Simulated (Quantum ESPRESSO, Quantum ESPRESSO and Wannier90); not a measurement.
# MnIr: intrinsic Hall effects

How large a transverse current does the Berry curvature of MnIr drive, and how does it follow the filling?

Calculated with Quantum ESPRESSO and Wannier90; PBE, plane waves, spinors with spin–orbit coupling; Wannier interpolation.

### Step 1. Starting point

The structure is tetragonal, space group P4/mmm (No. 123). Conventional cell: a = 2.726 Å, b = 2.726 Å, c = 3.643 Å, α = 90.00°, β = 90.00°, γ = 90.00°. Mn has 8 Ir at 2.65 Å and 4 Mn at 2.73 Å nearest. Nearest to Ir lie 8 Mn at 2.65 Å and 4 Ir at 2.73 Å. Farther neighbours are not listed.

The cell is taken from the Crystallography Open Database. 

### Step 2. SCF on spinors

Anomalous and spin Hall currents need spin–orbit coupling here, so the states are spinors from the start. The run fixes the density and the energy scale for the windows of the Wannier step. With the coupling on, the direction of the moments lowers the symmetry and decides which components may be finite.

Starting order: parallel moments, majority spin along (1.00, 0.00, 0.00).

Contents of scf.in:

```
&control
  calculation = 'scf', prefix = 'w', outdir = './tmp', pseudo_dir = './pseudo'
/
&system
  ibrav = 0, nat = 2, ntyp = 2
  ecutwfc = 82
  occupations = 'smearing', smearing = 'fd', degauss = 0.003675
  nbnd = 55
  noncolin = .true., lspinorb = .true.
  starting_magnetization(1) = 0.350, angle1(1) = 90.0000, angle2(1) = 0.0000
/
&electrons
  conv_thr = 1e-09, mixing_beta = 0.4, mixing_mode = 'plain', electron_maxstep = 100
/
CELL_PARAMETERS angstrom
 2.72589664 0.00000000 0.00000000
 0.00000000 2.72589664 0.00000000
 0.00000000 0.00000000 3.64300000
ATOMIC_SPECIES
 Mn 1.0 Mn.upf
 Ir 1.0 Ir.upf
ATOMIC_POSITIONS crystal
 Mn 0.50000000 0.50000000 0.50000000
 Ir 0.00000000 0.00000000 0.00000000
K_POINTS automatic
 8 8 6 0 0 0
```

The run is started by

```
OMP_NUM_THREADS=1 mpirun -n 4 pw.x -nk 4 -in scf.in > scf.out
```

What it wrote:

```text
[excerpt: banner, timings and solver notes left out]
Program PWSCF v.7.5 starts
     bravais-lattice index     =            0
     lattice parameter (alat)  =       5.1512  a.u.
     unit-cell volume          =     182.6731 (a.u.)^3
     number of atoms/cell      =            2
     number of atomic types    =            2
     number of electrons       =        32.00
     number of Kohn-Sham states=           55
     kinetic-energy cutoff     =      82.0000  Ry
     charge density cutoff     =     328.0000  Ry
     scf convergence threshold =      1.0E-09
     mixing beta               =       0.4000
     number of iterations used =            8  plain     mixing
     Exchange-correlation= PBE
                           (   1   4   3   4   0   0   0)
     Noncollinear calculation with spin-orbit
     celldm(1)=   5.151198  celldm(2)=   0.000000  celldm(3)=   0.000000
     celldm(4)=   0.000000  celldm(5)=   0.000000  celldm(6)=   0.000000
     crystal axes: (cart. coord. in units of alat)
               a(1) = (   1.000000   0.000000   0.000000 )
               a(2) = (   0.000000   1.000000   0.000000 )
               a(3) = (   0.000000   0.000000   1.336441 )
     reciprocal axes: (cart. coord. in units 2 pi/alat)
               b(1) = (  1.000000  0.000000  0.000000 )
[... cut ...]
     estimated scf accuracy    <          1.8E-09 Ry
     total magnetization       =     2.75     0.00     0.00 Bohr mag/cell
     absolute magnetization    =     3.14 Bohr mag/cell
     iteration #100     ecut=    82.00 Ry     beta= 0.40
     total energy              =    -448.54377013 Ry
     estimated scf accuracy    <          1.6E-09 Ry
     total magnetization       =     2.75     0.00     0.00 Bohr mag/cell
     absolute magnetization    =     3.14 Bohr mag/cell
     End of self-consistent calculation
     convergence NOT achieved after 100 iterations: stopping
     XML data file, charge density
     Called by init_run:
     Called by electrons:
     Called by c_bands:
     Called by *egterg:
     Called by h_psi:
                                        0.00s GPU  (   11033 calls)
     General routines
     Parallel routines
=------------------------------------------------------------------------------=
   JOB DONE.
=------------------------------------------------------------------------------=
=------------------------------------------------------------------------------=
   JOB DONE.
=------------------------------------------------------------------------------=
```

The job ended after 14 min (4 MPI ranks of Intel Xeon Platinum 8375C at 2.90GHz (Ice Lake), shared host).

The run stopped without converging, so none of its numbers is a property of the system.

### Step 3. Summary of results

```json
{"Hall conductivities": "none obtained"}
```

**Reading.** The self-consistent run didn't converge, so no Wannier model was built.

[Logs and program files are shortened in this print: banners, set-up blocks, solver, clock and traceback lines can be left out without a mark of their own.]

[Logs are printed without paths, hosts, clocks, repeated set-up lines and the standing remarks that a program may print on its own settings, such as how far it seeks lower states.]

[Hosts, paths, dates, database ids (printed as entryN), source tags and the programs' standing remarks are cut or masked in the printed files.]

[Where a cell is said to come from a database of computed structures, the database is the Materials Project.]

[Lattice constants of own cells that a recipe calls measured were typed without a cited source.]
